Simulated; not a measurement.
# λ, α²F and ρ(T) of CoPtO2 (R-3m)

Aim: how strongly do electrons couple to phonons in CoPtO2 (R-3m), and what resistivity does that give?

Method: DFT PBE, scalar-relativistic, plane waves, PAW; PAW set soft_1.

The experiments to compare with:

For PtCoO2 (single crystal microstructured by focused ion beam), “Nearly-free electrons in a 5d delafossite oxide metal” (2015, arxiv:1510.02439) gives, by four-probe a.c. transport: in-plane resistivity at 300 K (in-plane resistivity at room temperature) 2.1 μΩ cm.

Most raw output is cut from this account.

## (1) Set-up

Symmetry: R-3m, No. 166, trigonal system. The conventional cell has a = 2.825 Å, b = 2.825 Å, c = 17.818 Å, α = 90.00°, β = 90.00°, γ = 120.00°. Co has 6 O at 1.90 Å nearest. Pt has 2 O at 2.00 Å nearest. Nearest to O lie 3 Co at 1.90 Å and 1 Pt at 2.00 Å. Farther neighbours and most contacts between anions are not listed.

## (2) Relaxing cell and atoms

The structure is brought to rest under this functional.

input.yaml

```yaml
crystal:
  lattice:
    - [1.4122699173, 0.8153744169, 5.9393891094]
    - [-1.4122699173, 0.8153744169, 5.9393891094]
    - [0.0, -1.6307488338, 5.9393891094]
  atoms:
    - { symbol: Co, position: [0.5, 0.5, 0.5] }
    - { symbol: Pt, position: [0.0, 0.0, 0.0] }
    - { symbol: O, position: [0.88775597, 0.88775597, 0.88775597] }
    - { symbol: O, position: [0.11224403, 0.11224403, 0.11224403] }
kpoints:
  mp_grid: { grid: [12, 12, 12] }
hamiltonian:
  xc: pbe
  pseudopotentials: { kind: paw, paw: { folder: soft_1 } }
scf:
  occupations: { method: gaussian, width: 0.1 }
output:
  forces: true
  stress: true
  eigenvalues: true
relax:
  adjacent_minimum: "off"
  f_tol: 0.005
  max_steps: 80
  cell: { stress_tol: 0.05 }
```

Launch:

```
> dft run input.yaml --threads 16 --pin off --max-ram 92160MiB --backend cuda --events-out ev --progress --plain --runs-dir out --max-vram 78GiB
```

The job ended after 7.6 s (1 × NVIDIA GB200 with 16 threads of Arm Neoverse V2, shared host; peak memory 1.1 GiB).

This run has no spin polarisation although its electron count is odd.

Step by step:

| step | energy less that of the first step (eV) | largest force component (eV/Å) | pressure (GPa) | volume (Å³) |
| --- | --- | --- | --- | --- |
| 1 | 0.0000 | 0.0448 | 6.36 | 41.04 |
| 2 | -0.0157 | 0.1401 | 1.79 | 41.80 |
| 3 | -0.0171 | 0.0699 | 0.24 | 42.06 |
| 4 | -0.0172 | 0.0057 | 0.00 | 42.09 |
| 5 | -0.0172 | 0.0001 | 0.00 | 42.09 |
| 6 | -0.0205 | 0.0002 | 0.13 | 42.09 |
| 7 | -0.0205 | 0.0001 | 0.00 | 42.11 |
| 8* | -0.0206 | 0.0001 | 0.01 | 42.11 |

Relaxation steps marked * repeat the geometry before them on a plane-wave basis chosen anew for their cell, so energy and pressure can jump there. The log counts 2 steps on a newly chosen plane-wave basis, not all of them marked here; energy and pressure can jump at such steps.

The run keeps the 12 symmetry operations that it works with, so distortions that break them were not tested.

```csv
"conventional cell, symmetrised",before,after,change
a (Å),2.825,2.853,+1.0 %
b (Å),2.825,2.853,+1.0 %
c (Å),17.818,17.923,+0.6 %
volume (Å³/atom),10.26,10.53,+2.6 %
```

Final coordinates:

```xyz
4
Lattice="1.4265 0.8236 5.9744 -1.4265 0.8236 5.9744 0.0000 -1.6472 5.9744" Properties=species:S:1:pos:R:3 pbc="T T T"
Co    0.0000    0.0000    8.9616
Pt    0.0000    0.0000    0.0000
O     0.0000    0.0000   15.9096
O     0.0000    0.0000    2.0136
```

This step gave:

```yaml
pressure: 0.005383 GPa
volume_per_atom: 10.53 Å³/atom
metallic_on_mesh: yes
gap_on_the_k_mesh: 0 eV
```

The largest force is now 6.9e-5 eV/Å and the largest stress component 0.0071 GPa.

## (3) Tight relaxation

No force is left; the cell is relaxed once more with another smearing and tight thresholds.

input.yaml, the sections that differ from step 2:

```yaml
crystal:
  lattice:
    - [1.4265136375, 0.8235980326, 5.9743960499]
    - [-1.4265136375, 0.8235980326, 5.9743960499]
    - [0.0, -1.6471960652, 5.9743960499]
  atoms:
    - { symbol: Co, position: [0.5, 0.5, 0.5] }
    - { symbol: Pt, position: [0.0, 0.0, 0.0] }
    - { symbol: O, position: [0.8876522111, 0.8876522111, 0.8876522111] }
    - { symbol: O, position: [0.1123477889, 0.1123477889, 0.1123477889] }
scf:
  occupations: { method: methfessel_paxton, width: 0.2 }
relax:
  adjacent_minimum: "off"
  f_tol: 0.001
  max_steps: 60
  cell: { stress_tol: 0.01 }
# kpoints, hamiltonian, output: as in step 2
```

It took 4.1 s on 1 × NVIDIA GB200 with 16 threads; peak memory 1.1 GiB.

Little changed from the start: no atom moved by 0.005 Å and no cell edge by 0.1 %.

This step gave:

```
pressure : 0.003025 GPa
```

The largest force is now 1.2e-4 eV/Å and the largest stress component 0.0073 GPa, small enough for phonons.

## (4) Resistivity: q 3×3×3, k 9×9×9, scattering 18×18×18

Phonons, couplings and the Boltzmann equation in one run.

input.yaml

```yaml
crystal:
  lattice:
    - [1.4266996103, 0.823705404, 5.973014243]
    - [-1.4266996103, 0.823705404, 5.973014243]
    - [0.0, -1.6474108081, 5.973014243]
  atoms:
    - { symbol: Co, position: [0.5, 0.5, 0.5] }
    - { symbol: Pt, position: [0.0, 0.0, 0.0] }
    - { symbol: O, position: [0.8876484033, 0.8876484033, 0.8876484033] }
    - { symbol: O, position: [0.1123515967, 0.1123515967, 0.1123515967] }
kpoints:
  mp_grid: { grid: [9, 9, 9] }
hamiltonian:
  xc: pbe
  pseudopotentials: { kind: paw, paw: { folder: soft_1 } }
scf:
  occupations: { method: methfessel_paxton, width: 0.2 }
output:
  eigenvalues: true
phonons:
  method: dfpt
  qmesh: [3, 3, 3]
  temperatures: { t_max: 1000, t_step: 50 }
  qpath:
    path:
      - [[0.0, 0.0, 0.0], [0.5, 0.5, 0.5]]
      - [[0.5, 0.0, 0.0], [0.0, 0.0, 0.0]]
    npoints: 6
  electrical_resistivity:
    mesh: [18, 18, 18]
    temperatures: [20.0, 50.0, 80.0, 100.0, 150.0, 200.0, 273.0, 300.0, 400.0, 500.0, 600.0, 800.0]
  superconductivity: { mesh: [18, 18, 18] }
```

The job ended after 81 s (1 × NVIDIA GB200 with 16 threads; peak memory 4.6 GiB).

This step gave:

```
zero-point energy                                                              : 0.2935 eV/cell
share of imaginary modes in the plain interpolation between solved wavevectors : 0
highest frequency, solved or plainly interpolated                              : 674.9 cm⁻¹
Debye temperature (second moment)                                              : 826 K
resistivity at 300 K                                                           : 83.51 μΩ cm, mean of the axes
coupling constant λ                                                            : 0.06383
density of states at the Fermi level                                           : 0.1803 states/eV a spin and cell
log mean phonon energy ħω_log                                                  : 16.03 meV
transport coupling constant λ_tr                                               : 0.07611, 0.07611, 0.03035 (xx, yy, zz)
Drude plasma energy                                                            : 5.026, 5.026, 0.3351 eV (xx, yy, zz)
resistivity times mean free path                                               : 17.62, 17.62, 1484 × 10⁻¹⁶ Ω m² (xx, yy, zz)
second-moment phonon energy ħω₂                                                : 20.71 meV
```

Resistivity, by row:

```csv
T (K),ρ_xx (μΩ cm),ρ_yy,ρ_zz,"ρ by Ziman's lowest order, mean","ρ by relaxation times, mean",within 2 % of the coarser mesh
20,0.001708,0.001708,0.3258,0.2596,0.1149,no
50,0.1687,0.1687,12.69,7.06,4.383,no
80,0.5608,0.5608,38.73,18.4,13.38,no
100,0.8321,0.8321,57.83,26.32,19.96,no
150,1.491,1.491,106.4,46.22,36.63,no
200,2.143,2.143,154.5,65.67,53.11,no
273,3.089,3.089,220.8,91.84,75.84,no
300,3.437,3.437,243.6,100.7,83.66,no
400,4.723,4.723,318.9,130.7,109.5,no
500,6.042,6.042,380.4,160.5,130.9,no
600,7.374,7.374,429.3,195.4,148,no
800,10.13,10.13,499.6,285.4,172.8,no
```

By its own test the run is not converged in the mesh. λ = 0.0638 and 83.5 μΩ cm at 300 K. The run's own test puts 80 % between its two finest meshes on the component of the resistivity at 300 K that moves most, so it is not converged. By the run's own test λ moves by 32 % between its two finest scattering meshes.

## (5) Resistivity: q 3×3×3, k 12×12×12, scattering 18×18×18

The next rung changes the k mesh of the density and its response.

input.yaml: that of step 4 with these lines changed.

```diff
@@ -11,3 +11,3 @@
 kpoints:
-  mp_grid: { grid: [9, 9, 9] }
+  mp_grid: { grid: [12, 12, 12] }
 hamiltonian:
```

The mesh is denser.

It took 87 s on 1 × NVIDIA GB200 with 16 threads; peak memory 4.3 GiB; 15 min of CPU time.

Numbers from this step:

| Quantity | Value |
| --- | --- |
| zero-point energy | 0.2938 eV/cell |
| highest frequency, solved or plainly interpolated | 674.3 cm⁻¹ |
| Debye temperature (second moment) | 827 K |
| resistivity at 300 K | 52.12 μΩ cm, mean of the axes |
| coupling constant λ | 0.06365 |
| density of states at the Fermi level | 0.1947 states/eV a spin and cell |
| log mean phonon energy ħω_log | 15.75 meV |
| transport coupling constant λ_tr | 0.08144, 0.08144, 0.0299 (xx, yy, zz) |
| Drude plasma energy | 5.024, 5.024, 0.4277 eV (xx, yy, zz) |
| resistivity times mean free path | 17.37, 17.37, 827.9 × 10⁻¹⁶ Ω m² (xx, yy, zz) |
| second-moment phonon energy ħω₂ | 19.9 meV |

Solved on the 3×3×3 mesh alone; all other wavevectors are interpolated. The phonon branches at the labelled points (cm⁻¹):

```
    point  branch 1  branch 2  branch 3  branch 4  branch 9  branch 10  branch 11  branch 12
        Γ         0         0         0       156       640        640        665        672
  halfway        38        38        96       134       625        625        665        670
        T        84        84        87        87       605        605        660        673
jump to L       102       154       157       269       551        572        616        668
  halfway        84       103       125       207       598        616        644        671
        Γ         0         0         0       156       640        640        665        672
```

The Eliashberg function α²F has structure finer than the step of the table below, so its rows give means over 2.5 meV, whole bins alone (the curve runs from 0.33 to 84.2 meV). Peaks (meV: height): α²F 14.87: 0.0857, 17.51: 0.0961; α²F tr 14.87: 0.108, 17.51: 0.0595.

Table of Eliashberg function α²F by phonon energy; means over each step:

| phonon energy (meV) | α²F | α²F tr |
| --- | --- | --- |
| 2.5 | 4.4e-5 | 1.8e-5 |
| 5.0 | 2.3e-4 | 2.2e-4 |
| 7.5 | 0.00114 | 0.00109 |
| 10.0 | 0.00686 | 0.00813 |
| 12.5 | 0.0322 | 0.0403 |
| 15.0 | 0.0662 | 0.0747 |
| 17.5 | 0.0644 | 0.0428 |
| 20.0 | 0.0126 | 0.0107 |
| 22.5 | 2.0e-4 | 2.0e-4 |
| 25.0 | 2.0e-4 | 2.7e-4 |
| 27.5 | 2.1e-4 | 3.0e-4 |
| 30.0 | 3.1e-4 | 3.6e-4 |
| 32.5 | 0.00193 | 0.00201 |
| 35.0 | 0.00224 | 0.00265 |
| 37.5 | 0.00202 | 0.00299 |
| 40.0 | 3.9e-4 | 5.1e-4 |
| 42.5 | 3.0e-4 | 3.0e-4 |
| 45.0 | 3.3e-4 | 4.1e-4 |
| 47.5 | 6.7e-4 | 9.3e-4 |
| 50.0 | 3.8e-4 | 5.8e-4 |
| 52.5 | 1.2e-5 | 1.2e-5 |
| 55.0 | 0 | 0 |
| 57.5 | 0 | 5.6e-6 |
| 60.0 | 4.0e-4 | 5.5e-4 |
| 62.5 | 7.6e-4 | 0.00102 |
| 65.0 | 0.00103 | 0.00135 |
| 67.5 | 8.9e-4 | 0.00116 |
| 70.0 | 0.00152 | 0.00239 |
| 72.5 | 0.00120 | 0.00167 |
| 75.0 | 0.00192 | 0.00253 |
| 77.5 | 0.00467 | 0.00639 |
| 80.0 | 0.00289 | 0.00342 |
| 82.5 | 0.00695 | 0.00726 |

Resistivity, by row:

```
T (K)  ρ_xx (μΩ cm)      ρ_yy    ρ_zz  ρ by Ziman's lowest order, mean  ρ by relaxation times, mean  within 2 % of the coarser mesh
   20      0.001602  0.001602  0.2415                           0.1643                      0.08721                              no
   50        0.1794    0.1794   8.626                             4.28                         3.04                              no
   80        0.6027    0.6027   25.34                            11.17                        8.938                              no
  100        0.9006    0.9006   37.37                            16.03                        13.17                              no
  150         1.628     1.628    67.3                            28.05                        23.63                              no
  200          2.34      2.34   96.12                            39.46                        33.65                              no
  273          3.37      3.37   135.3                            55.36                        47.28                              no
  300          3.75      3.75   148.9                             61.3                           52                              no
  400         5.171     5.171   194.8                            85.26                        68.07                              no
  500         6.673     6.673   235.1                            112.4                        82.29                              no
  600         8.164     8.164   270.3                            141.1                        94.77                              no
  800         11.31     11.31   331.5                            193.3                        116.7                              no
```

Some points of the scattering mesh along the symmetry lines, up to three branches each (those of largest λ), at most 39 rows; the frequencies are those of the scattering step, which can differ from the solved and plainly interpolated ones; single rows converge slowly. Mode couplings:

| q1 | q2 | q3 | branch | ħω (meV) | λ_q | half width (meV) |
| --- | --- | --- | --- | --- | --- | --- |
| 0.1667 | 0.1667 | 0.1667 | 3 | 8.2 | 0.0129 | 5.28e-4 |
| 0.1667 | 0.1667 | 0.1667 | 6 | 34.53 | 0.00298 | 0.00217 |
| 0.1667 | 0.1667 | 0.1667 | 12 | 84.48 | 0.0033 | 0.0144 |
| 0.5 | 0.5 | 0.5 | 3 | 10.9 | 0.00108 | 7.82e-5 |
| 0.5 | 0.5 | 0.5 | 6 | 31.73 | 0.019 | 0.0117 |
| 0.5 | 0.5 | 0.5 | 11 | 82.72 | 0.00289 | 0.0121 |
| 0.5 | 0 | 0 | 1 | 13.76 | 0.00758 | 8.77e-4 |
| 0.5 | 0 | 0 | 2 | 19.71 | 0.00249 | 5.92e-4 |
| 0.5 | 0 | 0 | 3 | 20.09 | 0.00538 | 0.00133 |
| 0.1667 | 0 | 0 | 1 | 7.6 | 0.0121 | 4.28e-4 |
| 0.1667 | 0 | 0 | 3 | 12.31 | 0.00925 | 8.57e-4 |
| 0.1667 | 0 | 0 | 12 | 84.06 | 0.00174 | 0.00753 |

The Eliashberg function α²F has structure finer than the step of the table below, so its rows give means over 2.5 meV, whole bins alone (the curve runs from 0.33 to 84.2 meV). Peaks (meV: height): α²F 14.87: 0.0857, 17.51: 0.0961; Co 17.51: 0.0015, 34.02: 0.0022, 37.33: 0.0022, 47.90: 8.0e-4; Pt 14.87: 0.0838, 17.51: 0.0931; O 17.51: 0.0015, 70.36: 0.0027, 76.97: 0.0057, 82.92: 0.0108.

Eliashberg function α²F against phonon energy; means over each step:

```
phonon energy (meV)      α²F       Co       Pt        O
                2.5   4.4e-5        0   1.8e-5        0
                5.0   2.3e-4   3.9e-5   1.9e-4        0
                7.5  0.00114   1.3e-4   9.2e-4   9.6e-5
               10.0  0.00686   3.4e-4  0.00624   2.8e-4
               12.5   0.0322   5.0e-4   0.0312   6.2e-4
               15.0   0.0662   6.8e-4   0.0646   9.8e-4
               17.5   0.0644   9.5e-4   0.0624  0.00104
               20.0   0.0126   1.7e-4   0.0122   2.6e-4
               22.5   2.0e-4   1.0e-4        0        0
               25.0   2.0e-4   1.2e-4        0   1.9e-5
               27.5   2.1e-4   2.0e-4        0   1.0e-4
               30.0   3.1e-4   2.1e-4        0   1.0e-4
               32.5  0.00193  0.00151   9.9e-5   3.2e-4
               35.0  0.00224  0.00172   2.1e-4   3.0e-4
               37.5  0.00202  0.00173   8.3e-5   2.1e-4
               40.0   3.9e-4   3.2e-4        0   6.2e-5
               42.5   3.0e-4   2.0e-4        0        0
               45.0   3.3e-4   2.6e-4        0   2.7e-5
               47.5   6.7e-4   5.9e-4        0   9.6e-5
               50.0   3.8e-4   3.3e-4        0   9.4e-6
               52.5   1.2e-5        0        0        0
               55.0        0        0        0        0
               57.5        0        0        0        0
               60.0   4.0e-4   4.5e-5        0   3.7e-4
               62.5   7.6e-4   1.0e-4        0   7.0e-4
               65.0  0.00103   1.0e-4        0   9.4e-4
               67.5   8.9e-4   7.2e-5        0   8.4e-4
               70.0  0.00152   1.5e-4        0  0.00138
               72.5  0.00120   1.5e-4        0  0.00104
               75.0  0.00192   2.9e-4        0  0.00163
               77.5  0.00467   3.0e-4   2.6e-5  0.00436
               80.0  0.00289   2.2e-4        0  0.00269
               82.5  0.00695   2.0e-4   5.3e-5  0.00670
```

λ by element:

| share in the modes' patterns | λ |
| --- | --- |
| Co | 0.002162 |
| Pt | 0.05868 |
| O | 0.002803 |

λ by pair of elements:

| motions of the sites of | λ |
| --- | --- |
| Co-Co | 0.001517 |
| Co-Pt | 5.46e-4 |
| Co-O | -6.11e-4 |
| Pt-Pt | 0.0581 |
| Pt-O | 0.001257 |
| O-O | 0.00284 |

Largest shares of lambda; single rows converge slowly. Strongest modes:

```
     q1      q2       q3  star  branch  ħω (meV)     λ_q  half width (meV)
0.05556  0.4444  -0.1667    12       1     15.05  0.1705           0.02363
      0  0.2222  -0.3889    12       1     15.07  0.1699           0.02358
0.05556  0.2778  -0.1667    12       1     12.72  0.1698           0.01679
0.05556  0.2778  -0.3333    12       1     15.09  0.1689           0.02353
0.05556  0.4444  -0.3333    12       1     15.41   0.168            0.0244
 0.1111  0.3333  -0.2778    12       1     15.14  0.1678           0.02352
 0.1111  0.3333  -0.1111    12       1     12.84  0.1672           0.01686
 0.1111    -0.5  -0.2778    12       1     15.35   0.167           0.02407
```

300 K. Table of cumulative share of the conductivity by mean free path:

| mean free path (nm) | along x | along z |
| --- | --- | --- |
| 8.91 | 0.00373 | 0.00304 |
| 10 | 0.00420 | 0.00413 |
| 11.2 | 0.00496 | 0.00571 |
| 12.6 | 0.00505 | 0.00754 |
| 14.1 | 0.00531 | 0.0101 |
| 15.8 | 0.00786 | 0.0138 |
| 17.8 | 0.0113 | 0.0194 |
| 19.9 | 0.0119 | 0.0282 |
| 22.4 | 0.0280 | 0.0408 |
| 25.1 | 0.0325 | 0.0602 |
| 28.2 | 0.0445 | 0.0877 |
| 31.6 | 0.0668 | 0.138 |
| 35.5 | 0.101 | 0.217 |
| 39.8 | 0.156 | 0.341 |
| 44.7 | 0.220 | 0.488 |
| 50.1 | 0.489 | 0.664 |
| 56.2 | 0.874 | 0.802 |
| 63.1 | 0.905 | 0.888 |
| 70.8 | 0.948 | 0.940 |
| 79.4 | 0.991 | 0.971 |
| 89.1 | 0.992 | 0.984 |
| 100 | 0.998 | 0.999 |

Resistivity by mesh:

```
    mesh  T (K)  mean rho (μΩ cm)
18x18x18     20           0.08157
18x18x18    300             52.12
18x18x18    800               118
   9x9x9     20             0.021
   9x9x9    300             16.46
   9x9x9    800             53.13
```

[end of part 1 of 2]

[Logs are printed without paths, hosts, clocks, repeated set-up lines and the standing remarks that a program may print on its own settings, such as how far it seeks lower states.]

[Hosts, paths, dates, database ids (printed as entryN), source tags and the programs' standing remarks are cut or masked in the printed files.]
